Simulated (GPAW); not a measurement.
# Local fields in the dielectric function of NaF (Villiaumite)

Wanted: the dielectric function of NaF (Villiaumite), with cost.

Method: PBE and many-body steps on it, plane waves, in GPAW 26.7.0.

## 1. Set-up

Symmetry: Fm-3m, No. 225, cubic system. Conventional cell: a = 4.640 Å, b = 4.640 Å, c = 4.640 Å, α = 90.00°, β = 90.00°, γ = 90.00°. Nearest to Na lie 6 F at 2.32 Å. Nearest to F lie 6 Na at 2.32 Å. Farther neighbours and most contacts between anions are not listed.

Structure file:

```
Na F
1.0
     0.00000    2.32000    2.32000
     2.32000    0.00000    2.32000
     2.32000    2.32000    0.00000
Na F
1 1
Direct
  0.00000 0.00000 0.00000
  0.50000 0.50000 0.50000
```

The cell and positions come from the Crystallography Open Database and are kept as given unless a step says otherwise.

## 2. Empty states on the mesh, 10×10×10 mesh, 33 bands

This step: GPAW 26.7.0; DFT, PBE, plane waves, PAW.

The sums over transitions need many empty states on a uniform mesh; this step solves for them.

File run.py:

```python
import json
import numpy as np
from gpaw.mpi import world
from gpaw import GPAW

calc = GPAW('gs.gpw').fixed_density(kpts={'size': (10, 10, 10), 'gamma': True},
    nbands=39,
    convergence={'bands': 33},
    txt='nscf.txt')
calc.write('full.gpw', mode='all')
res = {}
kpts = calc.get_ibz_k_points()
res['kpts'] = kpts
res['eigenvalues'] = [calc.get_eigenvalues(kpt=k) for k in range(len(kpts))]
res['n_electrons'] = calc.get_number_of_electrons()

if world.rank == 0:
    with open('result.json', 'w') as f:
        json.dump(res, f, default=lambda x: x.tolist())
```

Launch:

```
mpirun -n 4 gpaw python run.py
```

Numbers of over 12 decimals in the logs are rounded to 6 here.

The program printed:

```text
Diagonalizing LCAO Hamiltonian
Converting LCAO to pw mode
convergence criteria:
- Maximum integral of absolute [eigenst]ate change: 4e-08 eV^2 / valence electron
maximum number of iterations: 100

SCF iterations
|iter     |     time |      energy | eigst |  dens |
|iter:   1|  |             | +3.74 |       |
|iter:   2|  |             | +2.17 |       |
|iter:   3|  |             | +0.96 |       |
[...]
|iter:  15|  |             | -6.50 |       |
|iter:  16|  |             | -7.07 |       |
|iter:  17|  |             | -7.47c|       |
SCF steps: 17
  __  _  _
 | _ |_)|_||  |
 |__||  | ||/\| - 26.7.0

Input parameters:
  mode=PW(ecut=600.0),
  convergence={'bands': 33},
  gpts=array([20, 20, 20]),
  kpts=MonkhorstPack(size=(10, 10, 10), gamma=True),
  maxiter=100,
  nbands=39,
  occupations=Occupations(name='fermi-dirac', width=0.001, fixmagmom=False),
  parallel={},
  xc=XC(name='PBE')
# Writing to full.gpw (mode='all')
  [... matrices ...]

timing:  # [seconds]
  Total: 0.041  # ━━━━━━━━━━━━━━━━━━━━━━━━━━━━━━━━━━━━━━━━━━━━━━━━━━━━━━━━━━━
```

Run time: 12 s. Hardware: 4 MPI ranks of Arm Neoverse V1, shared host; peak memory 0.65 GiB; 49 s of CPU time.

Numbers from this step:

```yaml
gap: 6.307 eV
k_of_the_valence_top: 0, 0, 0
k_of_the_conduction_bottom: 0, 0, 0
least_direct_gap: 6.307 eV
k_points_computed: 47
lowest_point_of_the_top_converged_band_above_the_valence_top: 55.8781 eV
```

On this mesh the gap is 6.307 eV.

## 3. RPA response

The response function is computed on a frequency grid, with local fields up to the given cutoff.

This step: linear response, RPA, on PBE, plane waves, PAW.

File run.py:

```python
import json
import numpy as np
from gpaw.mpi import world
from gpaw.response.df import DielectricFunction

df = DielectricFunction('full.gpw',
    ecut=50,
    nbands=33,
    eta=0.2,
    frequencies={'type': 'nonlinear', 'domega0': 0.05, 'omega2': 10.0},
    intraband=False,
    txt='df.txt')
res = {'optical': {}, 'eels': []}
for d in 'x':
    y0, y = df.get_dielectric_function(direction=d, xc='RPA', filename=None)
    res['optical'][d] = [y0.real, y0.imag, y.real, y.imag]
res['w'] = df.get_frequencies()
for q_c in [[0.1, 0, 0], [0.2, 0, 0], [0.5, 0, 0], [0.8, 0, 0], [1.2, 0, 0]]:
    res['eels'].append(df.get_eels_spectrum(q_c=q_c, xc='RPA', filename=None))

if world.rank == 0:
    with open('result.json', 'w') as f:
        json.dump(res, f, default=lambda x: x.tolist())
```

Launch:

```
mpirun -n 4 gpaw python run.py
```

The program printed:

```text
Using integrator: PointIntegrator
NonLinearFrequencyDescriptor(from 0.000 to 83.949 eV, 376 points)
Nonperiodic BCs:  [False False False]
Using integrator: PointIntegrator
NonLinearFrequencyDescriptor(from 0.000 to 83.949 eV, 376 points)
Nonperiodic BCs:  [False False False]

Calculating chi0 body with:
    Ground state adapter containing:
    Number of spins: 1
    Number of kpoints: 1000
    Number of irreducible kpoints: 47
    Number of completely occupied states: 7
    Number of partially occupied states: 7
    Occupied states memory: 0.8544921875 M / cpu

    Linear response parametrization:
    q_c: [0.0, 0.0, 0.0]
    Number of frequency points: 376
    Planewave cutoff: 50.0
    Number of bands: 33
    Number of planewaves: 15
    Broadening (eta): 0.2
    comm.size: 4
    kncomm.size: 4
    blockcomm.size: 1

    Memory estimate of potentially large arrays:
        chi0_wGG: 1.290894 M / cpu
Integrating chi0 body.

Symmetries of q_c:
    Direct symmetries (Uq -> q): 48
    Indirect symmetries (TUq -> q): 0
In total 48 allowed symmetries.

  [... matrices ...]
47 groups of equivalent kpoints. 95.3% reduction.

Integral kind: spectral function

Calculating chi0 optical extensions with:
    Ground state adapter containing:
    Number of spins: 1
    Number of kpoints: 1000
    Number of irreducible kpoints: 47
    Number of completely occupied states: 7
    Number of partially occupied states: 7
    Occupied states memory: 0.8544921875 M / cpu

    Linear response parametrization:
    Number of frequency points: 376
    Planewave cutoff: 50.0
    Number of bands: 33
    Number of planewaves: 15
    Broadening (eta): 0.2
Integrating chi0 head and wings.

Symmetries of q_c:
    Direct symmetries (Uq -> q): 48
    Indirect symmetries (TUq -> q): 0
In total 48 allowed symmetries.

  [... matrices ...]
47 groups of equivalent kpoints. 95.3% reduction.

Integral kind: spectral function wings

Calculating chi0 body with:
    Ground state adapter containing:
    Number of spins: 1
    Number of kpoints: 1000
    Number of irreducible kpoints: 47
    Number of completely occupied states: 7
    Number of partially occupied states: 7
    Occupied states memory: 0.8544921875 M / cpu

    Linear response parametrization:
    q_c: [0.1, 0.0, 0.0]
    Number of frequency points: 376
    Planewave cutoff: 50.0
    Number of bands: 33
    Number of planewaves: 15
    Broadening (eta): 0.2
    comm.size: 4
    kncomm.size: 4
    blockcomm.size: 1

    Memory estimate of potentially large arrays:
        chi0_wGG: 1.290894 M / cpu
Integrating chi0 body.

Symmetries of q_c:
    Direct symmetries (Uq -> q): 6
    Indirect symmetries (TUq -> q): 0
In total 6 allowed symmetries.

  [... matrices ...]
220 groups of equivalent kpoints. 78.0% reduction.

Integral kind: spectral function

[... 4 further calls ...]
```

The job ended after 10 s (4 MPI ranks; peak memory 0.88 GiB; 40 s of CPU time).

This step gave:

```yaml
eps_at_zero_frequency: 1.773
the_same_without_local_fields: 1.847
```

The static value is 1.77.

The ε₂ has structure finer than the step of the table below, so its rows give means over 1 eV, whole bins alone (the curve runs from 0 to 39.8 eV). Peaks (eV: height): xx, no local fields 7.6: 0.721, 11.0: 1.22, 14.0: 1.77, 19.2: 1.12, 32.8: 0.500; xx, local fields 7.6: 0.702, 9.8: 0.856, 11.0: 1.1, 14.0: 1.46, 20.4: 0.979, 30.0: 0.436.

RPA, broadening 0.2 eV. Table of ε₂ by photon energy; means over each step:

```tsv
photon energy (eV)	xx, no local fields	xx, local fields
1	0.00219	0.00202
2	0.00471	0.00435
3	0.00807	0.00748
4	0.0135	0.0126
5	0.0253	0.0239
6	0.104	0.101
7	0.445	0.435
8	0.627	0.606
9	0.699	0.664
10	0.827	0.767
11	0.982	0.884
12	0.849	0.740
13	0.856	0.678
14	1.52	1.24
15	0.977	0.871
16	0.835	0.709
17	0.759	0.635
18	0.729	0.595
19	0.899	0.692
20	1.05	0.904
21	0.666	0.674
22	0.472	0.449
23	0.418	0.393
24	0.437	0.418
25	0.321	0.311
26	0.285	0.276
27	0.312	0.277
28	0.321	0.271
29	0.443	0.358
30	0.456	0.428
31	0.385	0.377
32	0.457	0.395
33	0.467	0.402
34	0.417	0.398
35	0.338	0.383
36	0.251	0.298
37	0.251	0.284
38	0.283	0.307
39	0.275	0.306
```

The loss function, xx has structure finer than the step of the table below, so its rows give means over 1 eV, whole bins alone (the curve runs from 0 to 39.8 eV). Peaks (eV: height): 11.2: 0.313, 14.8: 0.499, 21.0: 0.764, 24.4: 0.488, 35.2: 0.438.

Optical limit, local fields. The loss function, xx by energy loss; means over each step:

```tsv
energy loss (eV)	loss function, xx
1	6.4e-4
2	0.00135
3	0.00225
4	0.00357
5	0.00620
6	0.0208
7	0.0866
8	0.134
9	0.164
10	0.200
11	0.246
12	0.265
13	0.203
14	0.340
15	0.473
16	0.418
17	0.395
18	0.350
19	0.328
20	0.477
21	0.698
22	0.510
23	0.427
24	0.424
25	0.343
26	0.299
27	0.248
28	0.227
29	0.264
30	0.344
31	0.341
32	0.339
33	0.375
34	0.389
35	0.419
36	0.361
37	0.317
38	0.330
39	0.366
```

The -Im 1/eps(q) has structure finer than the step of the table below, so its rows give means over 2 eV, whole bins alone (the curve runs from 0 to 39.8 eV). Peaks (eV: height): q = 0.235 1/A 14.6: 0.484, 21.0: 0.728, 24.4: 0.467, 35.2: 0.434; q = 0.469 1/A 12.0: 0.278, 14.6: 0.464, 21.0: 0.662, 35.0: 0.440; q = 1.173 1/A 15.4: 0.292, 21.6: 0.441, 34.4: 0.439, 38.6: 0.378; q = 1.876 1/A 15.4: 0.165, 21.0: 0.263, 34.8: 0.371, 39.2: 0.378; q = 2.815 1/A 20.8: 0.0943, 31.6: 0.207, 35.0: 0.178, 39.4: 0.200.

RPA, local fields; q along the first reciprocal vector. -Im 1/eps(q) against energy loss; means over each step:

```tsv
energy loss (eV)	q = 0.235 1/A	q = 0.469 1/A	q = 1.173 1/A	q = 1.876 1/A	q = 2.815 1/A
2	0.00131	0.00119	6.6e-4	3.1e-4	1.1e-4
4	0.00350	0.00305	0.00155	6.9e-4	2.5e-4
6	0.0256	0.0151	0.00349	0.00149	5.5e-4
8	0.130	0.114	0.0277	0.00721	0.00257
10	0.187	0.176	0.103	0.0236	0.00632
12	0.252	0.240	0.157	0.0534	0.0136
14	0.337	0.336	0.239	0.115	0.0270
16	0.402	0.378	0.250	0.137	0.0398
18	0.335	0.317	0.200	0.0893	0.0268
20	0.482	0.445	0.294	0.156	0.0586
22	0.532	0.526	0.402	0.227	0.0767
24	0.396	0.383	0.309	0.197	0.0713
26	0.285	0.283	0.240	0.152	0.0478
28	0.242	0.239	0.214	0.155	0.0626
30	0.334	0.333	0.329	0.271	0.138
32	0.353	0.372	0.385	0.323	0.186
34	0.391	0.401	0.415	0.346	0.155
36	0.364	0.366	0.370	0.307	0.150
38	0.335	0.340	0.364	0.330	0.164
```

## 4. ALDA response

This step: linear response, ALDA, on PBE, plane waves, PAW.

Edit run.py of step 3 so:

```diff
@@ -14,7 +14,7 @@
 for d in 'x':
-    y0, y = df.get_dielectric_function(direction=d, xc='RPA', filename=None)
+    y0, y = df.get_dielectric_function(direction=d, xc='ALDA', filename=None)
     res['optical'][d] = [y0.real, y0.imag, y.real, y.imag]
 res['w'] = df.get_frequencies()
-for q_c in [[0.1, 0, 0], [0.2, 0, 0], [0.5, 0, 0], [0.8, 0, 0], [1.2, 0, 0]]:
-    res['eels'].append(df.get_eels_spectrum(q_c=q_c, xc='RPA', filename=None))
+for q_c in [[0.5, 0, 0]]:
+    res['eels'].append(df.get_eels_spectrum(q_c=q_c, xc='ALDA', filename=None))
```

Launch:

```
mpirun -n 4 gpaw python run.py
```

The program printed:

```text
Using integrator: PointIntegrator
NonLinearFrequencyDescriptor(from 0.000 to 83.949 eV, 376 points)
Nonperiodic BCs:  [False False False]
Using integrator: PointIntegrator
NonLinearFrequencyDescriptor(from 0.000 to 83.949 eV, 376 points)
Nonperiodic BCs:  [False False False]

Calculating chi0 body with:
    Ground state adapter containing:
    Number of spins: 1
    Number of kpoints: 1000
    Number of irreducible kpoints: 47
    Number of completely occupied states: 7
    Number of partially occupied states: 7
    Occupied states memory: 0.8544921875 M / cpu

    Linear response parametrization:
    q_c: [0.0, 0.0, 0.0]
    Number of frequency points: 376
    Planewave cutoff: 50.0
    Number of bands: 33
    Number of planewaves: 15
    Broadening (eta): 0.2
    comm.size: 4
    kncomm.size: 4
    blockcomm.size: 1

    Memory estimate of potentially large arrays:
        chi0_wGG: 1.290894 M / cpu
Integrating chi0 body.

Symmetries of q_c:
    Direct symmetries (Uq -> q): 48
    Indirect symmetries (TUq -> q): 0
In total 48 allowed symmetries.

  [... matrices ...]
47 groups of equivalent kpoints. 95.3% reduction.

Integral kind: spectral function

Calculating chi0 optical extensions with:
    Ground state adapter containing:
    Number of spins: 1
    Number of kpoints: 1000
    Number of irreducible kpoints: 47
    Number of completely occupied states: 7
    Number of partially occupied states: 7
    Occupied states memory: 0.8544921875 M / cpu

    Linear response parametrization:
    Number of frequency points: 376
    Planewave cutoff: 50.0
    Number of bands: 33
    Number of planewaves: 15
    Broadening (eta): 0.2
Integrating chi0 head and wings.

Symmetries of q_c:
    Direct symmetries (Uq -> q): 48
    Indirect symmetries (TUq -> q): 0
[...]
(0,0)   1.00000000  0.99982320  yes
      (1,-1)  0.00000000  0.00000000  yes
      (1,0)   0.00000000  0.00000000  yes
[...]
In total: 0.999999 of the surface norm square is covered on average
      In total: 0.999999 of the surface norm square could be covered on average

    RSHE of atom 1
      (l,m)   max weight  avg weight  included
[...]
In total: 1.000000 of the surface norm square is covered on average
      In total: 1.000000 of the surface norm square could be covered on average

  [... matrices ...]

Calculating chi0 body with:
    Ground state adapter containing:
    Number of spins: 1
    Number of kpoints: 1000
    Number of irreducible kpoints: 47
    Number of completely occupied states: 7
    Number of partially occupied states: 7
    Occupied states memory: 0.8544921875 M / cpu

    Linear response parametrization:
    q_c: [0.5, 0.0, 0.0]
    Number of frequency points: 376
    Planewave cutoff: 50.0
    Number of bands: 33
    Number of planewaves: 22
    Broadening (eta): 0.2
    comm.size: 4
    kncomm.size: 4
    blockcomm.size: 1

    Memory estimate of potentially large arrays:
        chi0_wGG: 2.77685546875 M / cpu
Integrating chi0 body.

Symmetries of q_c:
    Direct symmetries (Uq -> q): 12
    Indirect symmetries (TUq -> q): 0
In total 12 allowed symmetries.

  [... matrices ...]
116 groups of equivalent kpoints. 88.4% reduction.

Integral kind: spectral function

Calculating ALDA kernel
Calculating f(G)
    Calculating PAW corrections

    RSHE of atom 0
      (l,m)   max weight  avg weight  included
[...]
[... further lines of this kind ...]
      In total: 0.999999 of the surface norm square is covered on average
      In total: 0.999999 of the surface norm square could be covered on average

    RSHE of atom 1
      (l,m)   max weight  avg weight  included
[...]
(4,-2)  0.00000000  0.00000000  yes
      (4,-1)  0.00000000  0.00000000  yes
      In total: 1.000000 of the surface norm square is covered on average
      In total: 1.000000 of the surface norm square could be covered on average
```

It took 5.1 s on 4 MPI ranks; peak memory 0.9 GiB.

This step gave:

| Quantity | Value |
| --- | --- |
| ε at zero frequency | 1.820 |
| the same without local fields | 1.847 |

The static value is 1.82.

## 5. RPA response, local-field cutoff (10×10×10 mesh, 33 bands, screening to 100 eV, broadening 0.2 eV)

This step: linear response, RPA, on PBE, plane waves, PAW.

Edit run.py of step 4 so:

```diff
@@ -6,3 +6,3 @@
 df = DielectricFunction('full.gpw',
-    ecut=50,
+    ecut=100,
     nbands=33,
@@ -14,3 +14,3 @@
 for d in 'x':
-    y0, y = df.get_dielectric_function(direction=d, xc='ALDA', filename=None)
+    y0, y = df.get_dielectric_function(direction=d, xc='RPA', filename=None)
     res['optical'][d] = [y0.real, y0.imag, y.real, y.imag]
@@ -18,3 +18,3 @@
 for q_c in [[0.5, 0, 0]]:
-    res['eels'].append(df.get_eels_spectrum(q_c=q_c, xc='ALDA', filename=None))
+    res['eels'].append(df.get_eels_spectrum(q_c=q_c, xc='RPA', filename=None))
```

Launch:

```
mpirun -n 4 gpaw python run.py
```

The program printed:

```text
Using integrator: PointIntegrator
NonLinearFrequencyDescriptor(from 0.000 to 83.949 eV, 376 points)
Nonperiodic BCs:  [False False False]
Using integrator: PointIntegrator
NonLinearFrequencyDescriptor(from 0.000 to 83.949 eV, 376 points)
Nonperiodic BCs:  [False False False]

Calculating chi0 body with:
    Ground state adapter containing:
    Number of spins: 1
    Number of kpoints: 1000
    Number of irreducible kpoints: 47
    Number of completely occupied states: 7
    Number of partially occupied states: 7
    Occupied states memory: 0.8544921875 M / cpu

    Linear response parametrization:
    q_c: [0.0, 0.0, 0.0]
    Number of frequency points: 376
    Planewave cutoff: 100.0
    Number of bands: 33
    Number of planewaves: 59
    Broadening (eta): 0.2
    comm.size: 4
    kncomm.size: 4
    blockcomm.size: 1

    Memory estimate of potentially large arrays:
        chi0_wGG: 19.971558 M / cpu
Integrating chi0 body.

Symmetries of q_c:
    Direct symmetries (Uq -> q): 48
    Indirect symmetries (TUq -> q): 0
In total 48 allowed symmetries.

  [... matrices ...]
47 groups of equivalent kpoints. 95.3% reduction.

Integral kind: spectral function

Calculating chi0 optical extensions with:
    Ground state adapter containing:
    Number of spins: 1
    Number of kpoints: 1000
    Number of irreducible kpoints: 47
    Number of completely occupied states: 7
    Number of partially occupied states: 7
    Occupied states memory: 0.8544921875 M / cpu

    Linear response parametrization:
    Number of frequency points: 376
    Planewave cutoff: 100.0
    Number of bands: 33
    Number of planewaves: 59
    Broadening (eta): 0.2
Integrating chi0 head and wings.

Symmetries of q_c:
    Direct symmetries (Uq -> q): 48
    Indirect symmetries (TUq -> q): 0
In total 48 allowed symmetries.

  [... matrices ...]
47 groups of equivalent kpoints. 95.3% reduction.

Integral kind: spectral function wings

Calculating chi0 body with:
    Ground state adapter containing:
    Number of spins: 1
    Number of kpoints: 1000
    Number of irreducible kpoints: 47
    Number of completely occupied states: 7
    Number of partially occupied states: 7
    Occupied states memory: 0.8544921875 M / cpu

    Linear response parametrization:
    q_c: [0.5, 0.0, 0.0]
    Number of frequency points: 376
    Planewave cutoff: 100.0
    Number of bands: 33
    Number of planewaves: 52
    Broadening (eta): 0.2
    comm.size: 4
    kncomm.size: 4
    blockcomm.size: 1

    Memory estimate of potentially large arrays:
        chi0_wGG: 15.513671875 M / cpu
Integrating chi0 body.

Symmetries of q_c:
    Direct symmetries (Uq -> q): 12
    Indirect symmetries (TUq -> q): 0
In total 12 allowed symmetries.

  [... matrices ...]
116 groups of equivalent kpoints. 88.4% reduction.

Integral kind: spectral function
```

Elapsed: 5.4 s, on 4 MPI ranks; peak memory 1 GiB; 21 s of CPU time.

Numbers from this step:

| Quantity | Value |
| --- | --- |
| ε at zero frequency | 1.768 |
| the same without local fields | 1.847 |

The static value is 1.77.

[end of part 1 of 2]

[Paths, hosts, dates, memory and timing lines, banners, echoed tables and standing remarks are left out of the program output.]

[Logs are printed without paths, hosts, clocks, repeated set-up lines and the standing remarks that a program may print on its own settings, such as how far it seeks lower states.]

[Runs of the session that timed out or met a known fault of the program may be left out.]

[Hosts, paths, dates, database ids (printed as entryN), source tags and the programs' standing remarks are cut or masked in the printed files.]
